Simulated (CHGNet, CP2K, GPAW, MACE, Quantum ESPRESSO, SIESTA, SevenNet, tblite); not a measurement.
# SIESTA on MgAl2C2 (P-3m1) (90 atoms): settings against a plane-wave reference

How do the settings of SIESTA change the result for MgAl2C2 (P-3m1) (90 atoms)? A plane-wave run serves as the yardstick.

Calculated with SIESTA 5.4.2; the method is named at each step.

## Step 1: The starting structure

The cell holds 90 atoms: 18 Mg, 36 Al and 36 C. Its edges and angles: a = 10.131 Å, b = 10.131 Å, c = 11.634 Å, α = 90.0°, β = 90.0°, γ = 120.0°. It derives from MgAl2C2 (P-3m1), repeated 3×3×2. MgAl2C2, space group P-3m1, structure from the Crystallography Open Database, 3 x 3 x 2 conventional cells; every coordinate displaced by a Gaussian of 0.01 Å. Then every atom was moved at random, 0.05 Å r.m.s. a Cartesian component.

The yardstick, on the same geometry:

| Item | Value |
| --- | --- |
| method | Kohn-Sham DFT, PBE, SSSP efficiency 1.3.0 pseudopotentials, plane waves (Quantum ESPRESSO 7.5); sssp-pbe-1.3.0-efficiency, cutoffs 45/360 Ry, Γ point |
| r.m.s. force component | 1.396 eV/Å |
| longest force | 4.979 eV/Å |
| pressure | 3.657 GPa |
| gap (highest filled to lowest empty level) | 1.814 eV |
| time | 2.2 min on 4 MPI ranks of Arm Neoverse V2, shared host |
| CPU time | 8.9 min |

## Step 2: PBE, DZP, shift 0.01 Ry, mesh 500 Ry

Method: Kohn-Sham DFT, PBE, PseudoDojo 0.4.1 norm-conserving pseudopotentials (converted to PSML), numerical atomic orbitals (DZP), diagonalisation.

The .psml files are PseudoDojo norm-conserving potentials that we converted to this format, checked against plane waves on the same files for H, C, O, Si, Ge and Ca alone.

The input, input.fdf:

```
SystemLabel cell
NumberOfAtoms 90
NumberOfSpecies 3
%block ChemicalSpeciesLabel
  1 12 Mg
  2 13 Al
  3 6 C
%endblock ChemicalSpeciesLabel
LatticeConstant 1.0 Ang
%block LatticeVectors
  10.13100 0.00000 0.00000
  -5.06550 8.77370 0.00000
  0.00000 0.00000 11.63400
%endblock LatticeVectors
PAO.BasisSize DZP
PAO.EnergyShift 0.01 Ry
XC.Functional GGA
XC.Authors PBE
MeshCutoff 500 Ry
%block kgrid_Monkhorst_Pack
  1 0 0 0.0
  0 1 0 0.0
  0 0 1 0.0
%endblock kgrid_Monkhorst_Pack
SolutionMethod diagon
OccupationFunction FD
ElectronicTemperature 580 K
SCF.Mixer.Method Pulay
SCF.Mixer.Weight 0.05
SCF.Mixer.History 8
SCF.Mix Hamiltonian
MaxSCFIterations 300
SCF.DM.Tolerance 1e-04
SCF.H.Tolerance 1.0e-3 eV
WriteForces T
Write.HirshfeldPop T
Write.VoronoiPop T
Write.DM F
Write.H F
XML.Write F
AtomicCoordinatesFormat Fractional
%block AtomicCoordinatesAndAtomicSpecies
  0.00131 0.99515 0.00119 1
  0.11553 0.21942 0.18463 2
  0.23121 0.11625 0.31749 2
  0.10720 0.21629 0.37481 3
  0.21734 0.11656 0.12707 3
  0.99653 0.00601 0.49577 1
  0.10679 0.22520 0.68624 2
  0.22095 0.11450 0.80952 2
  0.11056 0.22028 0.87648 3
  0.21998 0.09898 0.63394 3
  0.99991 0.33203 0.99667 1
  0.11245 0.55194 0.17732 2
  0.21768 0.43824 0.31121 2
  0.11679 0.55070 0.37175 3
  0.21685 0.43925 0.13315 3
  0.00712 0.33418 0.50423 1
  0.11970 0.55634 0.68721 2
  0.21719 0.42832 0.81008 2
  0.11515 0.56450 0.85746 3
  0.21916 0.44229 0.63061 3
  0.00535 0.67446 0.00568 1
  0.11077 0.89981 0.19352 2
  0.22213 0.77716 0.30765 2
  0.11552 0.89089 0.37244 3
  0.22890 0.79115 0.13065 3
  0.00422 0.66397 0.49419 1
  0.11302 0.88525 0.69117 2
  0.21519 0.77945 0.81025 2
  0.10948 0.88938 0.87783 3
  0.22730 0.77310 0.63996 3
  0.33241 0.00097 0.99828 1
  0.43641 0.21531 0.18612 2
  0.55971 0.10520 0.31297 2
  0.44335 0.22359 0.37009 3
  0.55439 0.10992 0.13968 3
  0.33150 0.01142 0.50368 1
  0.44012 0.21759 0.68534 2
  0.56197 0.11175 0.80812 2
  0.43603 0.22481 0.86452 3
  0.55604 0.11458 0.63458 3
  0.32845 0.32855 0.99822 1
  0.43984 0.55859 0.17901 2
  0.54991 0.44104 0.31411 2
  0.44652 0.56016 0.37000 3
  0.56057 0.44853 0.13774 3
  0.33230 0.33531 0.49847 1
  0.45028 0.56120 0.68340 2
  0.54943 0.44434 0.81340 2
  0.44452 0.54664 0.87412 3
  0.55597 0.44772 0.63264 3
  0.33076 0.66762 0.99058 1
  0.44878 0.88518 0.18174 2
  0.56250 0.77339 0.30716 2
  0.45535 0.89544 0.37238 3
  0.55107 0.77553 0.12896 3
  0.33825 0.66297 0.49220 1
[... 30 atom lines left out ...]
  0.77931 0.89211 0.69074 2
  0.88932 0.78124 0.81421 2
  0.78783 0.89524 0.85995 3
  0.89427 0.78135 0.63155 3
%endblock AtomicCoordinatesAndAtomicSpecies
```

Command:

```bash
$ OMP_NUM_THREADS=1 mpirun -np 2 siesta < input.fdf > output.txt
```

What it wrote:

```text
Version         : 5.4.2
reinit: System Name:
reinit: System Label: cell
initatom: Reading input for the pseudopotentials and atomic orbitals ----------
Species number:   1 Atomic number:   12 Label: Mg
Species number:   2 Atomic number:   13 Label: Al
Species number:   3 Atomic number:    6 Label: C
Ground state valence configuration (from tables):   3s02  3p00  3d00  4f00
Ground state valence configuration (from tables):   3s02  3p01  3d00  4f00
Ground state valence configuration (from tables):   2s02  2p02  3d00  4f00
---- Processing specs for species: Mg
GGA--PBE XC_GGA_X_PBE--XC_GGA_C_PBE pb
Semicore shell(s) with  8 electrons included in the valence for Mg
---- Processing specs for species: Al
GGA--PBE XC_GGA_X_PBE--XC_GGA_C_PBE pb
---- Processing specs for species: C
GGA--PBE XC_GGA_X_PBE--XC_GGA_C_PBE pb
Semicore shell(s): 2s 2p
Fallback to non-perturbative polarization scheme for Mg
Please see the manual if this is not desired in principle
Mg pseudopotential only contains V_ls up to l=1 -- lmxkb reset.
Al pseudopotential only contains V_ls up to l=2 -- lmxkb reset.
C pseudopotential only contains V_ls up to l=1 -- lmxkb reset.
Using PAO.SplitTailNorm
%block ChemicalSpeciesLabel
    1   12 Mg                      # Species index, atomic number, species label
    2   13 Al                      # Species index, atomic number, species label
    3    6 C                       # Species index, atomic number, species label
%endblock ChemicalSpeciesLabel
%block PAO.Basis                 # Define Basis set
Mg                    4                    # Species label, number of l-shells
 n=2   0   1                         # n, l, Nzeta
   2.332
   1.000
 n=3   0   2                         # n, l, Nzeta
   7.124      5.248
   1.000      1.000
 n=2   1   1                         # n, l, Nzeta
   2.593
   1.000
 n=3   1   1                         # n, l, Nzeta
   7.124
   1.000
Al                    2                    # Species label, number of l-shells
 n=3   0   2                         # n, l, Nzeta
   6.130      4.449
[...]
n=3   1   2 P   1                   # n, l, Nzeta, Polarization, NzetaPol
[...]
C                     2                    # Species label, number of l-shells
 n=2   0   2                         # n, l, Nzeta
[...]
n=2   1   2 P   1                   # n, l, Nzeta, Polarization, NzetaPol
   5.436      3.692
   1.000      1.000
%endblock PAO.Basis
coor:   Atomic-coordinates input format  =     Fractional
siesta: System type = bulk
initatomlists: Number of atoms, orbitals, and projectors:     90  1098  1080
siesta: ******************** Simulation parameters ****************************
Total number of electrons:   432.000000
Total ionic charge:   432.000000
 Kpoints in:            1 . Kpoints trimmed:            1
siesta: k-grid: Number of k-points = 1
siesta: k-points from Monkhorst-Pack grid
siesta: k-cutoff (effective) =     5.065 Ang
siesta: k-point supercell and displacements
siesta: k-grid:     1     0     0      0.000
siesta: k-grid:     0     1     0      0.000
siesta: k-grid:     0     0     1      0.000
                     ====================================
                        Single-point calculation
                     ====================================
outcell: Unit cell vectors (Ang):
       10.131000    0.000000    0.000000
       -5.065500    8.773700    0.000000
        0.000000    0.000000   11.634000
outcell: Cell vector modules (Ang)   :   10.131000   10.130997   11.634000
outcell: Cell angles (23,13,12) (deg):     90.0000     90.0000    120.0000
outcell: Cell volume (Ang**3)        :   1034.1039
Gamma-point calculation with multiply-connected orbital pairs
Folding of H and S implicitly performed
Gamma-point calculation with multiply-connected orbital pairs
Folding of H and S implicitly performed
new_DM -- step:     1
Initializing Density Matrix...
Attempting to read DM from file... Failed...
DM filled with atomic data:
InitMesh: MESH = 120 x 120 x 160 = 2304000
InitMesh: Mesh cutoff (required, used) =   500.000   517.010 Ry
stepf: Fermi-Dirac step function
        iscf     Eharris(eV)        E_KS(eV)     FreeEng(eV)     dDmax    Ef(eV) dHmax(eV)
   scf:    1   -36721.582161   -37143.354219   -37143.354219  1.778746 -5.500747  9.484652
   scf:    2   -37178.426188   -37161.276933   -37161.276933  0.017195 -5.754538  8.461426
   scf:    3   -37242.423409   -37217.398512   -37217.398512  0.130805 -4.776341  4.414627
[...]
scf:   17   -37219.112503   -37219.112503   -37219.112503  0.000053 -4.736591  0.001158
   scf:   18   -37219.112503   -37219.112503   -37219.112503  0.000023 -4.736636  0.000978
SCF Convergence by DM+H criterion
max |DM_out - DM_in|         :     0.0000226249
max |H_out - H_in|      (eV) :     0.0009780693
SCF cycle converged after 18 iterations
Using DM_out to compute the final energy and forces
siesta: E_KS(eV) =           -37219.1125
siesta: E_KS - E_eggbox =    -37219.1125
siesta: Atomic forces (eV/Ang):
     1   -0.267864    0.166636   -0.266652
     2   -1.806413   -0.430627   -2.028923
     3   -1.308734   -0.232241    3.320610
[...]
89   -1.388275   -0.153690   -0.044916
    90   -0.493241   -0.223310    1.430489
----------------------------------------
   Tot    0.205993   -0.021393    0.072676
----------------------------------------
   Max    4.837668
   Res    1.438862    sqrt( Sum f_i^2 / 3N )
----------------------------------------
   Max    4.837668    constrained
Stress tensor Voigt[x,y,z,yz,xz,xy] (kbar):      -82.17      -87.88      -33.61       -2.34        2.99        1.05
(Free)E + p*V (eV/cell)   -37175.2954
Target enthalpy (eV/cell)   -37219.1125
siesta: Program's energy decomposition (eV):
siesta: Ebs     =    -11284.734091
siesta: Eions   =     50861.504085
siesta: Ena     =      7644.395575
siesta: Ekin    =     21416.591308
siesta: Enl     =     -8549.776134
siesta: DEna    =       187.867194
siesta: DUscf   =        40.501137
siesta: Ex      =     -6547.266919
siesta: Ec      =      -549.920579
siesta: Exc     =     -7097.187498
siesta: Eharris =    -37219.112503
siesta: Etot    =    -37219.112503
siesta: FreeEng =    -37219.112503
siesta: Final energy (eV):
siesta:  Band Struct. =  -11284.734091
siesta:       Kinetic =   21416.591308
siesta:       Hartree =   12210.809026
siesta:         Exch. =   -6547.266919
siesta:         Corr. =    -549.920579
siesta:   Exch.-corr. =   -7097.187498
siesta:  Ion-electron =  -48650.659919
siesta:       Ion-ion =  -15098.665419
siesta:         Total =  -37219.112503
siesta:         Fermi =      -4.736636
siesta: Stress tensor (static) (eV/Ang**3):
siesta:    -0.051283    0.000656    0.001865
siesta:     0.000655   -0.054853   -0.001462
siesta:     0.001865   -0.001462   -0.020980
siesta: Cell volume =       1034.103851 Ang**3
siesta: Pressure (static):
siesta:                Solid            Molecule  Units
siesta:           0.00046149          0.00032708  Ry/Bohr**3
siesta:           0.04237207          0.03003156  eV/Ang**3
siesta:          67.88753904         48.11585716  kBar
    Orbital volume contribution        =          68.985736 eV
    (Free)E + p_basis*V_orbitals       =      -37150.126767 eV
    (Free)Eharris+ p_basis*V_orbitals  =      -37150.126767 eV
Hirshfeld Atomic Populations:
Atom #   charge [q] valence [e]  Species
     1     0.357592    9.642408  Mg
     2     0.158959    2.841041  Al
     3     0.144238    2.855762  Al
     4    -0.331579    4.331579  C
     5    -0.332113    4.332113  C
     6     0.354471    9.645529  Mg
     7     0.157086    2.842914  Al
[...]
9    -0.322998    4.322998  C
[...]
11     0.366763    9.633237  Mg
[...]
--------------------
 Total     0.000014
Voronoi Atomic Populations:
Atom #   charge [q] valence [e]  Species
[...]
81     0.509099    9.490901  Mg
[...]
86     0.497930    9.502070  Mg
    87     0.277504    2.722496  Al
    88     0.272197    2.727803  Al
    89    -0.529824    4.529824  C
    90    -0.531469    4.531469  C
--------------------
 Total     0.000014
```

Banners, paths, timers and routine set-up lines are dropped from the logs unmarked, and long logs keep their key lines alone; longer cuts are marked.

Numbers from this run, and their distance from the reference:

* r.m.s. force component: 1.439 eV/Å
* r.m.s. difference of force components: 91.62 meV/Å
* longest difference of force vectors: 270.8 meV/Å
* force difference over r.m.s. force: 6.565 %
* slope of forces against the reference's: 1.029
* correlation of force components: 0.9984
* gap (highest filled to lowest empty level): 1.728 eV
* gap difference: -0.0864 eV
* pressure: 6.789 GPa
* pressure difference: 3.132 GPa

Length of the force difference by element (eV/Å):

| element | atoms | mean | most |
| --- | --- | --- | --- |
| Al | 36 | 0.16 | 0.27 |
| C | 36 | 0.17 | 0.21 |
| Mg | 18 | 0.089 | 0.14 |

Levels nearest the highest filled one (eV from it): -0.82, -0.71, -0.70, -0.67, -0.57, -0.53, -0.50, -0.47, -0.18, -0.17, 0.00, 0.00, 1.73, 1.78, 2.12, 2.21, 2.29, 2.31, 2.37, 2.38, 2.44, 2.48, 2.51, 2.54.

The surroundings of Al83, which bears the longest force, nearest first, numbered as they follow in the input and with coordinates relative to it.

| atom | x | y | z | distance (Å) | bonds | Hirshfeld charge (e) | Fx | Fy | Fz (eV/Å) |
| --- | --- | --- | --- | --- | --- | --- | --- | --- | --- |
| Al83 | 0.00 | 0.00 | 0.00 | 0.00 | 4 | 0.16 | 0.01 | -1.90 | 4.84 |
| C84 | -1.68 | 0.87 | 0.74 | 2.03 | 7 | -0.33 | 0.19 | 0.12 | -1.90 |
| C85 | 0.06 | -0.13 | -2.05 | 2.05 | 7 | -0.33 | -0.58 | 1.33 | 0.67 |
| C24 | 1.72 | 0.91 | 0.74 | 2.08 | 7 | -0.33 | -0.24 | 0.08 | -1.75 |
| C74 | 0.04 | -2.12 | 0.76 | 2.25 | 7 | -0.34 | -0.45 | 1.39 | -1.62 |
| Al22 | 1.63 | 0.99 | -1.34 | 2.33 | 4 | 0.16 | 1.31 | -0.33 | -3.84 |
| Al82 | -1.66 | 0.84 | -1.46 | 2.36 | 4 | 0.16 | -0.25 | 0.40 | -2.86 |
| Al72 | 0.06 | -1.98 | -1.45 | 2.46 | 4 | 0.15 | -1.01 | -1.22 | -0.93 |
| Mg6 | -0.06 | 1.92 | 2.17 | 2.90 | 6 | 0.35 | 0.42 | -0.53 | 0.49 |
| Mg26 | 1.75 | -1.08 | 2.15 | 2.98 | 6 | 0.36 | -0.44 | 0.17 | 0.63 |
| Mg86 | -1.75 | -1.02 | 2.26 | 3.04 | 6 | 0.35 | 0.89 | -0.21 | -0.40 |

Forces lie 6.6 % from the reference's.

## Step 3: PBE, DZ, shift 0.01 Ry, mesh 500 Ry

Method: Kohn-Sham DFT, PBE, PseudoDojo 0.4.1 norm-conserving pseudopotentials (converted to PSML), numerical atomic orbitals (DZ), diagonalisation.

input.fdf: that of step 2 with these lines changed.

```diff
@@ -14,3 +14,3 @@
 %endblock LatticeVectors
-PAO.BasisSize DZP
+PAO.BasisSize DZ
 PAO.EnergyShift 0.01 Ry
```

What it wrote:

```text
Version         : 5.4.2
reinit: System Name:
reinit: System Label: cell
initatom: Reading input for the pseudopotentials and atomic orbitals ----------
Species number:   1 Atomic number:   12 Label: Mg
Species number:   2 Atomic number:   13 Label: Al
Species number:   3 Atomic number:    6 Label: C
Ground state valence configuration (from tables):   3s02  3p00  3d00  4f00
Ground state valence configuration (from tables):   3s02  3p01  3d00  4f00
Ground state valence configuration (from tables):   2s02  2p02  3d00  4f00
---- Processing specs for species: Mg
[... lines left out ...]
        iscf     Eharris(eV)        E_KS(eV)     FreeEng(eV)     dDmax    Ef(eV) dHmax(eV)
[... lines left out ...]
SCF Convergence by DM+H criterion
[... lines left out ...]
SCF cycle converged after 20 iterations
[... lines left out ...]
   Max    5.736337
[... lines left out ...]
   Max    5.736337    constrained
Stress tensor Voigt[x,y,z,yz,xz,xy] (kbar):     -125.23     -132.00     -116.42       -1.76        3.12        1.30
[... lines left out ...]
siesta: FreeEng =    -37184.319906
[... lines left out ...]
siesta:         Fermi =      -4.245257
[... lines left out ...]
siesta:     0.000814   -0.082386   -0.001097
siesta:     0.001948   -0.001097   -0.072664
siesta: Cell volume =       1034.103851 Ang**3
siesta: Pressure (static):
siesta:                Solid            Molecule  Units
siesta:           0.00084667          0.00050045  Ry/Bohr**3
siesta:           0.07773767          0.04594886  eV/Ang**3
siesta:         124.54947842         73.61819776  kBar
    Orbital volume contribution        =          45.346526 eV
    (Free)E + p_basis*V_orbitals       =      -37138.973380 eV
    (Free)Eharris+ p_basis*V_orbitals  =      -37138.973380 eV
Hirshfeld Atomic Populations:
Atom #   charge [q] valence [e]  Species
     1     0.345873    9.654127  Mg
     2     0.166686    2.833314  Al
     3     0.154198    2.845802  Al
     4    -0.336142    4.336142  C
     5    -0.332611    4.332611  C
     6     0.343131    9.656869  Mg
     7     0.165189    2.834811  Al
[...]
9    -0.324403    4.324403  C
[...]
11     0.362700    9.637300  Mg
[...]
--------------------
 Total     0.000006
Voronoi Atomic Populations:
Atom #   charge [q] valence [e]  Species
[...]
81     0.513394    9.486606  Mg
[...]
86     0.500769    9.499231  Mg
    87     0.275109    2.724891  Al
    88     0.270546    2.729454  Al
    89    -0.529672    4.529672  C
    90    -0.533755    4.533755  C
--------------------
 Total     0.000006
```

Numbers from this run, and their distance from the reference:

| Item | Value |
| --- | --- |
| r.m.s. force component | 1.663 eV/Å |
| r.m.s. difference of force components | 500.8 meV/Å |
| longest difference of force vectors | 1319 meV/Å |
| force difference over r.m.s. force | 35.88 % |
| slope of forces against the reference's | 1.145 |
| correlation of force components | 0.9614 |
| gap (highest filled to lowest empty level) | 2.012 eV |
| gap difference | 0.1974 eV |
| pressure | 12.45 GPa |
| pressure difference | 8.798 GPa |

This is a coarse setting, run to see what it loses.

Against the first run (6.6 %), the force difference from the reference is 36 %, with 684 basis functions against 1098: the smaller basis costs accuracy.

## Step 4: The ladder

Differences are against the plane-wave reference, forces as r.m.s. over components; share is that over the reference's r.m.s. force, slope the least-squares factor from reference forces to these. Total energies of different programs have different zeros and aren't compared.

| run | Δ force, r.m.s. (meV/Å) | share (%) | slope | Δ pressure (GPa) | Δ gap (eV) | cores | CPU time | memory (GiB) |
| --- | --- | --- | --- | --- | --- | --- | --- | --- |
| reference | - | - | - | - | - | 4 | 8.9 min | 2.7 |
| SIESTA PBE, DZP, shift 0.01 Ry, mesh 500 Ry | 91.6 | 6.56 | 1.029 | 3.13 | -0.0864 | 2 | - | - |
| SIESTA PBE, DZ, shift 0.01 Ry, mesh 500 Ry (coarse) | 501 | 35.9 | 1.145 | 8.80 | 0.197 | 2 | - | - |

Rows marked coarse were listed beforehand as settings not expected to be converged; some can still land near the reference.

CPU time is summed over cores on a shared host, where runs went side by side, so it is rough. Memory under MPI is the largest rank's times the ranks.

## Step 5: What came out

```yaml
nearest_in_forces: SIESTA PBE, DZP, shift 0.01 Ry, mesh 500 Ry, 6.6 %
```

In words: The PBE run in local orbitals, coarse settings apart, differs by 6.6 % (SIESTA PBE, DZP, shift 0.01 Ry, mesh 500 Ry); basis, grid and potentials can all enter. Runs with settings chosen to be coarse differ by 36 % (SIESTA PBE, DZ, shift 0.01 Ry, mesh 500 Ry), their programs' other errors included. SIESTA PBE, DZ, shift 0.01 Ry, mesh 500 Ry stiffens the forces by a factor of 1.15 while following their directions (correlation 0.961); the slopes of the 2 SIESTA runs lie between 1.03 and 1.15. At the same functional, gaps differ from the reference's 1.81 eV by between -0.09 and +0.20 eV. These are spacings on the run's k-points, which needn't hold the band edges. In pressure, SIESTA PBE, DZ, shift 0.01 Ry, mesh 500 Ry misses by +8.8 GPa, at the same functional. The potentials hold different valence shells: 288 electrons in the reference, 432 in SIESTA; this bears on differences. The reference's pressure holds the uncorrected Pulay stress of its 45 Ry basis, so small pressure differences, and their order, may be the reference's own error. The reference's stress is far from hydrostatic: its diagonal is 5.6, 6.0, -0.6 GPa, compression counted positive. The published positions, changed by the recipe (random displacements or longer bonds to H), lie far from the minimum at this level of theory. The reference's pressure of 3.7 GPa belongs to a cell and atoms that aren't relaxed at this level. The electronic-structure runs sample only Γ, in a cell whose shortest periodic width is 9 Å.

[Also dropped from logs without a mark: logging warnings of Python, and SIESTA's first energy breakdown and zero terms.]

[Logs are printed without paths, hosts, clocks, repeated set-up lines and the standing remarks that a program may print on its own settings, such as how far it seeks lower states.]

[Hosts, paths, dates, database ids (printed as entryN), source tags and the programs' standing remarks are cut or masked in the printed files.]

[In the cut log the line «Semicore shell(s)» belongs to another species than the heading above it.]
